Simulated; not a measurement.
# AlN (F-43m): from the cell to its phonons

Task: relax AlN (F-43m), then find its harmonic phonons.

Method: DFT LDA, scalar-relativistic, plane waves, PAW.

Report form: the programs' logs are mostly left out.

## Step 1: The starting structure

It takes space group F-43m (No. 216, cubic). The conventional cell has a = 4.368 Å, b = 4.368 Å, c = 4.368 Å, α = 90.00°, β = 90.00°, γ = 90.00°. Nearest to Al lie 4 N at 1.89 Å. Nearest to N lie 4 Al at 1.89 Å. Farther neighbours and most contacts between anions are not listed.

## Step 2: Relaxation

The cell and atoms are relaxed, since residual forces and stress would shift the frequencies.

The input, input.yaml:

```yaml
crystal:
  lattice:
    - [0.0, 2.1839935596, 2.1839935596]
    - [2.1839935596, 0.0, 2.1839935596]
    - [2.1839935596, 2.1839935596, 0.0]
  atoms:
    - { symbol: Al, position: [0.0, 0.0, 0.0] }
    - { symbol: "N", position: [0.75, 0.75, 0.75] }
kpoints:
  mp_grid: { grid: [8, 8, 8] }
hamiltonian:
  xc: lda
scf:
  occupations: { method: gaussian, width: 0.02 }
output:
  forces: true
  stress: true
  eigenvalues: true
relax:
  adjacent_minimum: "off"
  f_tol: 0.005
  max_steps: 80
  cell: { stress_tol: 0.05 }
```

Started as:

```sh
> dft run input.yaml --threads 4 --pin off --max-ram 7168MiB --backend cpu --events-out ev --progress --plain --runs-dir out
```

It took 2.7 s on 4 threads of Arm Neoverse N1, shared host; peak memory 0.27 GiB; 7.9 s of CPU time.

Relaxation path:

```csv
step,energy less that of the first step (eV),largest force component (eV/Å),pressure (GPa),volume (Å³)
1,0.0000,0.0000,-3.60,20.83
2,-0.0038,0.0000,-1.79,20.65
3,-0.0056,0.0000,0.04,20.48
4*,-0.0041,0.0000,-0.07,20.48
5,-0.0041,0.0000,0.00,20.47
6*,-0.0041,0.0000,0.00,20.47
```

Relaxation steps marked * repeat the geometry before them on a plane-wave basis chosen anew for their cell, so energy and pressure can jump there.

The run keeps the 24 symmetry operations that it works with, so distortions that break them were not tested.

```csv
"conventional cell, symmetrised",before,after,change
a (Å),4.368,4.342,-0.6 %
b (Å),4.368,4.342,-0.6 %
c (Å),4.368,4.342,-0.6 %
volume (Å³/atom),10.42,10.23,-1.8 %
```

The relaxed structure:

```cif
data_structure
_symmetry_space_group_name_H-M 'P 1'
_symmetry_Int_Tables_number 1
_cell_length_a 3.0704
_cell_length_b 3.0704
_cell_length_c 3.0704
_cell_angle_alpha 60.000
_cell_angle_beta 60.000
_cell_angle_gamma 60.000
_cell_volume 20.47
loop_
_atom_site_label
_atom_site_type_symbol
_atom_site_fract_x
_atom_site_fract_y
_atom_site_fract_z
_atom_site_occupancy
Al1 Al 0.00000 0.00000 0.00000 1
N2 N 0.75000 0.75000 0.75000 1
```

Numbers from this step:

| Quantity | Value |
| --- | --- |
| pressure | -6.19e-4 GPa |
| gap on the k-mesh | 3.252 eV |
| volume per atom | 10.23 Å³ |
| direct gap on mesh | 4.388 eV |

In this step the volume went from 10.42 to 10.23 Å³/atom.

## Step 3: Tight relaxation

Phonons need a cell at rest on their own settings, so the relaxation is repeated with tight tolerances on forces and stress, using the mesh and the filling of the phonon run that follows.

input.yaml, the sections that differ from step 2:

```yaml
crystal:
  lattice:
    - [0.0, 2.1711276015, 2.1711276015]
    - [2.1711276015, 0.0, 2.1711276015]
    - [2.1711276015, 2.1711276015, 0.0]
  atoms:
    - { symbol: Al, position: [0.0, 0.0, 0.0] }
    - { symbol: "N", position: [0.75, 0.75, 0.75] }
scf:
  occupations: { method: fixed }
relax:
  adjacent_minimum: "off"
  f_tol: 0.001
  max_steps: 60
  cell: { stress_tol: 0.01 }
# kpoints, hamiltonian, output: as in step 2
```

It took 1 s on 4 threads; peak memory 0.26 GiB.

Little changed from the start: no atom moved by 0.005 Å and no cell edge by 0.1 %.

This step gave:

```
pressure : -6.33e-4 GPa
```

The forces vanish by symmetry and the pressure is -0.001 GPa, within the tolerances set. The cell now holds 10.23 Å³/atom.

## Step 4: Zone-centre response

The zone centre comes first: it holds the modes that light can see, as far as symmetry allows. The response to a homogeneous field gives the Born charges and the dielectric tensor, and its change with displacement the Raman tensors.

input.yaml, the sections that differ from step 3:

```yaml
output:
  eigenvalues: true
phonons:
  method: dfpt
  dielectric: true
  rigid_motions: translations
  raman: true
# crystal, kpoints, hamiltonian, scf: as in step 3
# relax: removed
```

Elapsed: 31 s, on 4 threads; peak memory 0.55 GiB; 1.9 min of CPU time.

Numbers from this step:

```yaml
sum_rule_residual_before_enforcement: 1.31e-4 eV/Å²
miss_of_the_charge_sum_rule: 0.001342 e
estimated_error_of_the_dielectric_tensor: 0.01201
estimated_error_of_the_born_charges: 0.009401 e
point_group: -43m
highest_optical_mode_at_the_zone_centre_no_lo_to_term: 664.1 cm⁻¹
lowest_optical_zone_centre_mode: 664.1 cm⁻¹
mean_high_frequency_dielectric_constant: 4.538
largest_born_charge_third_of_the_trace: 2.545 e
mean_static_dielectric_constant: 8.367
top_of_the_zone_centre_spectrum_with_the_field: 901.8 cm⁻¹
```

Without the LO-TO term. Patterns of degenerate modes are one choice out of their space. The modes at Γ (shares of kinetic energy by element, %):

```csv
mode,frequency (cm⁻¹),symmetry,Al %,N %
1,0.0,acoustic,66,34
2,0.0,acoustic,66,34
3,0.0,acoustic,66,34
4,664.1,T2,34,66
5,664.1,T2,34,66
6,664.1,T2,34,66
```

Displacements in mode 5 (664.1 cm⁻¹), the largest set to 1:
```
Al1 -0.52  0.00  0.00
N2   1.00  0.00  0.00
```

Optical modes at the zone centre, without and with the macroscopic field of the longitudinal modes; each column is sorted by frequency, so a row need not hold one and the same mode. Modes with and without the field, by row:

```csv
rank among optical modes,no field (cm⁻¹),"q along (1, 0, 0) (cm⁻¹)"
1,664.1,664.1
2,664.1,664.1
3,664.1,901.8
```

Born charge (rows field, columns displacement) (e), principal values of the symmetric part by kind of site:

```csv
atom,atoms with these values,low,middle,high,mean
Al1,1,2.55,2.55,2.55,2.55
N2,1,-2.55,-2.55,-2.55,-2.55
```

In full for Al1:

```
2.55 0.00 0.00
0.00 2.55 0.00
0.00 0.00 2.55
```

High-frequency dielectric tensor:

```
4.54 0.00 0.00
0.00 4.54 0.00
0.00 0.00 4.54
```

Static dielectric tensor (ions relaxed, fixed cell):

```
8.37 0.00 0.00
0.00 8.37 0.00
0.00 0.00 8.37
```

Transverse modes. Lines of the infrared spectrum (strongest = 100):

```csv
position (cm⁻¹),label,relative intensity
664,T2,100
```

Activity x (w_L - w)^4 (n + 1)/w, 532 nm, 300 K; modes without the macroscopic field alone. Raman lines, with heights relative to the strongest:

```csv
position (cm⁻¹),label,relative intensity
664,T2,100
```

Static second-order susceptibility (pm/V), twice the coefficient d of second-harmonic generation. Second order susceptibility, by row:

```csv
field along,xx,yy,zz,yz,xz,xy
x,0,0,0,0.4,0,0
y,0,0,0,0,0.4,0
z,0,0,0,0,0,0.4
```

Before it was imposed, the acoustic sum rule was missed by 1.3e-4 eV/Å² and the charge sum rule by 0.0013 e. Small misses are needed for a sound result but don't prove that mesh and cutoff are converged. The lowest optical mode is real, 664 cm⁻¹.

## Step 5: The dispersion

Stability and thermal properties need the whole zone. Linear response on a 4×4×4 q mesh gives force constants as far as a supercell of that size would, and the tensors from the zone-centre run are typed in so that the long-range dipole term is interpolated apart.

input.yaml, the sections that differ from step 4:

```yaml
phonons:
  method: dfpt
  qmesh: [4, 4, 4]
  temperatures: { t_max: 1000, t_step: 50 }
  qpath:
    path:
      - [[0.0, 0.0, 0.0], [-0.5, -0.5, 0.0], [-0.375, -0.375, 0.25]]
      - [[-0.375, 0.0, 0.375], [0.0, 0.0, 0.0], [0.0, 0.0, 0.5], [-0.5, -0.25, 0.25], [-0.5, -0.5, 0.0]]
    npoints: 10
  non_analytic_term:
    high_frequency_dielectric_tensor: [[4.538, 0.0, 0.0], [0.0, 4.538, 0.0], [0.0, 0.0, 4.538]]
    born_effective_charges:
      - { species: Al, tensor: [[2.5452, 0.0, 0.0], [0.0, 2.5452, 0.0], [0.0, 0.0, 2.5452]] }
      - { species: "N", tensor: [[-2.5452, 0.0, 0.0], [0.0, -2.5452, 0.0], [0.0, 0.0, -2.5452]] }
    source: "zone-centre run at this cell"
# crystal, kpoints, hamiltonian, scf, output: as in step 4
```

Elapsed: 28 s, on 4 threads; peak memory 0.47 GiB.

This step gave:

- sum-rule residual before enforcement: 4.60e-5 eV/Å²
- lowest frequency on the path: 0 cm⁻¹
- highest frequency on the path or at a solved wavevector: 901.8 cm⁻¹
- mean frequency: 526.8 cm⁻¹
- Debye temperature (second moment): 1045 K
- logarithmic mean frequency: 481.3 cm⁻¹
- lowest mode on the q mesh (acoustic modes at Γ apart): 164.0 cm⁻¹
- zero-point energy per atom: 97.98 meV
- heat capacity at 300 K: 15.04 J/(mol atoms K)
- vibrational entropy at 300 K: 10.17 J/(mol atoms K)
- edges of the widest gap between branches, on path and mesh: 590.9, 652.3 cm⁻¹

Frequencies (cm⁻¹) solved at each irreducible wavevector; negative means imaginary. Frequencies by wavevector, by row:

```csv
q in reciprocal lattice units,star,mode 1,mode 2,mode 3,mode 4,mode 5,mode 6
0 0 0,1,0,0,0,664.1,664.1,664.1
0 0 0.25,8,164,164,369.3,660,660,843.6
0 0 -0.5,4,226.6,226.6,583.3,654.5,654.5,733.1
0 0.25 0.25,6,247.3,247.3,351.4,668.1,668.1,845.5
0 0.25 -0.5,24,294.5,364.4,511.1,661.3,682.4,744.3
0 0.25 -0.25,12,240.2,363.1,459.3,652.5,688.9,770
0 -0.5 -0.5,3,337.9,337.9,590.9,667.8,667.8,718.5
0.25 -0.5 -0.25,6,373,419.2,511.6,661.1,672.7,724.4
```

Interpolated from a 4×4×4 q mesh, with the LO-TO term (at Γ the limit along the path; where Γ stands inside the path, tables give the limit on arrival). Phonon branches along the path, in cm⁻¹:

```csv
point,branch 1,branch 2,branch 3,branch 4,branch 5,branch 6
Γ,0,0,0,664,664,902
halfway,247,247,351,668,668,846
X,338,338,591,668,668,718
halfway,332,368,574,666,669,721
U,314,419,533,660,673,728
jump to K,314,419,533,660,673,728
halfway,184,289,385,656,679,817
Γ,0,0,0,664,664,902
halfway,164,164,369,660,660,844
L,227,227,583,654,654,733
halfway,289,353,536,658,680,730
W,373,419,512,661,673,724
halfway,355,371,558,664,671,722
X,338,338,591,668,668,718
```

Tetrahedra on a 24×24×24 mesh, mean over bins of 10 cm-1. Interpolated from a 4×4×4 q mesh. Phonon density of states against wavenumber; read off at these points:

```csv
wavenumber (cm⁻¹),phonon density of states (1/cm⁻¹/cell)
5,0
35,9.0e-5
65,3.4e-4
95,7.1e-4
125,0.00127
165,0.00236
195,0.00376
225,0.00729
255,0.00922
285,0.0103
315,0.0117
335,0.0128
345,0.0104
375,0.00695
405,0.00721
435,0.00235
475,0.00389
505,0.00861
515,0.0133
535,0.00658
565,0.00247
595,0
625,0
655,0.0439
665,0.0799
685,0.0231
715,1.0e-4
735,0.0239
745,0.0107
785,0.00485
815,0.00364
845,0.00267
875,0.00161
905,1.0e-5
```

The partial phonon density of states has structure finer than the step of the table below, so its rows give means over 50 cm⁻¹, whole bins alone (the curve runs from -10 to 936 cm⁻¹). Peaks (cm⁻¹: height): Al 317.4: 0.0096, 519.8: 0.0105, 662.7: 0.0171; N 668.6: 0.0500, 734.1: 0.0172.

Phonopy on the run's constants, 21x21x21 mesh, Gaussian sigma 6.8 cm-1. Interpolated from a 4×4×4 q mesh. Table of partial phonon density of states by wavenumber; means over each step; values in 1/cm⁻¹/cell:

```csv
wavenumber (cm⁻¹),Al,N
50,1.5e-4,7.9e-5
100,5.4e-4,2.7e-4
150,0.00131,6.2e-4
200,0.00308,0.00135
250,0.00638,0.00249
300,0.00835,0.00270
350,0.00783,0.00206
400,0.00544,0.00130
450,0.00242,7.7e-4
500,0.00679,0.00100
550,0.00441,3.4e-4
600,2.9e-4,7.3e-6
650,0.00733,0.0219
700,0.00228,0.0102
750,0.00136,0.00953
800,0.00106,0.00319
850,7.7e-4,0.00172
900,1.9e-4,3.8e-4
```

Second derivatives of the energy by pair, one row for each kind of neighbour of each atom listed. Each entry sums the pair over the periodic images of the supercell that the q mesh stands for, and in a polar crystal it holds the long-range dipole part too. Force constants by pair, by row:

```csv
atom,neighbour,distance (Å),third of the trace (eV/Å²),along the pair's line (eV/Å²)
Al1,itself,0,21.75,–
Al1,N,1.88,-4.493,-8.744
Al1,Al,3.07,-0.2627,-2.515
Al1,N,3.6,-0.047,0.71
Al1,Al,4.342,-0.0349,-0.479
Al1,N,4.732,0.1366,0.6263
Al1,Al,5.318,-0.0986,-0.3707
Al1,N,5.641,0.0274,0.1908
Al1,N,5.641,0.047,0.202
N2,itself,0,21.2,–
N2,Al,1.88,-4.493,-8.744
N2,N,3.07,-0.2917,-1.832
N2,Al,3.6,-0.047,0.71
N2,N,4.342,0.0305,-0.2672
N2,Al,4.732,0.1366,0.6263
N2,N,5.318,-0.0528,-0.2851
N2,Al,5.641,0.0274,0.1908
N2,Al,5.641,0.047,0.202
```

Harmonic thermodynamic functions per atom, from the density of states. Interpolated from a 4×4×4 q mesh. Thermodynamic functions, by row:

```csv
T (K),F_vib (meV/atom),S (J/mol-atom/K),C_V (J/mol-atom/K)
0,97.98,0,0
50,97.96,0.132,0.431
100,97.69,1.087,2.895
200,94.62,5.159,9.661
300,86.69,10.17,15.04
400,73.61,14.99,18.36
500,55.78,19.32,20.35
600,33.73,23.15,21.59
700,7.95,26.54,22.4
800,-21.16,29.57,22.96
900,-53.25,32.3,23.35
1000,-88.03,34.78,23.64
```

Harmonic mean-square displacement, third of the trace. Interpolated from a 4×4×4 q mesh. Mean square displacements, by row:

```csv
T (K),Al1 U_eq (Å²),N2 U_eq (Å²)
0,0.00174,0.0023
100,0.0019,0.00244
300,0.00314,0.00349
600,0.0056,0.00576
```

Symmetry leaves 8 wavevectors to solve. The lowest mode among them, the acoustic zeros apart, lies at q = (0, 0, 0.25) and is real, 164 cm⁻¹.

## Step 6: Isotope substitution

An isotope changes the mass and not the force constants, so no new electronic calculation is needed; the shifts show which modes move this element.

The same force constants with the mass of N changed from 14.007 to 15.000 u (phonopy, no LO-TO term). Both lists are sorted by frequency; levels can cross, so a row need not hold one and the same mode. Modes under 3 cm⁻¹ are left out. Isotope shifts, by row:

```csv
q,rank,natural mass (cm⁻¹),changed mass (cm⁻¹)
0 0 0,4,664.1,649.5
0 0 0,5,664.1,649.5
0 0 0,6,664.1,649.5
0 0 0.25,1,164,162.1
0 0 0.25,2,164,162.1
0 0 0.25,3,369.3,365.4
0 0 0.25,4,660,645
0 0 0.25,5,660,645
0 0 0.25,6,843.6,824.1
0 0 -0.5,1,226.6,224.2
0 0 -0.5,2,226.6,224.2
0 0 -0.5,3,583.3,583.3
0 0 -0.5,4,654.5,639.2
0 0 -0.5,5,654.5,639.2
0 0 -0.5,6,733.1,708.5
0 0.25 0.25,1,247.3,244.9
0 0.25 0.25,2,247.3,244.9
0 0.25 0.25,3,351.4,347.5
0 0.25 0.25,4,668.1,651.9
0 0.25 0.25,5,668.1,651.9
0 0.25 0.25,6,845.5,826.2
```

A mode of this element alone would shift by -3.37 %. The highest zone-centre frequency without the field goes from 664.1 to 649.5 cm⁻¹ (-2.2 %). The product of the frequency ratios over all optical modes at Γ is 0.935; the product rule, (m/m′)^(3k/2) (M′/M)^(3/2) with k = 1 such atoms and M the mass of the cell, gives 0.935.

## Step 7: What came out

* space group after relaxation (within 0.01 Å): F-43m
* volume per atom: 10.2 Å³
* gap on the k-mesh: 3.25 eV
* highest optical mode at the zone centre (no LO-TO term): 664 cm⁻¹
* top of the zone-centre spectrum with the field: 902 cm⁻¹
* lowest optical zone-centre mode: 664 cm⁻¹
* mean high-frequency dielectric constant: 4.54
* mean static dielectric constant: 8.37
* largest Born charge (third of the trace): 2.55 e
* lowest mode on the q mesh (acoustic modes at Γ apart): 164 cm⁻¹
* highest frequency on the path or at a solved wavevector: 902 cm⁻¹
* zero-point energy per atom: 98.0 meV
* heat capacity at 300 K: 15.0 J/(mol atoms K)
* vibrational entropy at 300 K: 10.2 J/(mol atoms K)
* Debye temperature (second moment): 1045 K
* imaginary modes on the 4×4×4 q mesh: none

In words: The structure is a minimum as far as tested: no mode is imaginary at the 8 irreducible wavevectors of the 4×4×4 mesh, and the softest away from the acoustic zeros lies at 164 cm⁻¹. Without the field, the optical modes at Γ form one degenerate level at 664 cm⁻¹. The highest mode in this list at Γ, 664.1 cm⁻¹, has its largest share on N (66 % of the kinetic energy). With the macroscopic field of the longitudinal modes the top of the zone-centre spectrum lies at 902 cm⁻¹, against 664 cm⁻¹ without it. Lattice motion raises the mean dielectric constant from 4.538 to 8.367. The strongest infrared line is at 664 cm⁻¹. Averaged over orientations, the strongest Raman line at 532 nm and 300 K is at 664 cm⁻¹, among the modes without the field; their longitudinal partners can be Raman active too. On the path and the mesh, the widest gap between branches runs from 591 to 652 cm⁻¹. The program warns that the interpolation holds no quadrupole term, so branches close to Γ can be off in this crystal. These are harmonic frequencies at zero temperature: anharmonic shifts, linewidths and thermal expansion are left out.

[Logs are printed without paths, hosts, clocks, repeated set-up lines and the standing remarks that a program may print on its own settings, such as how far it seeks lower states.]

[Hosts, paths, dates, database ids (printed as entryN), source tags and the programs' standing remarks are cut or masked in the printed files.]
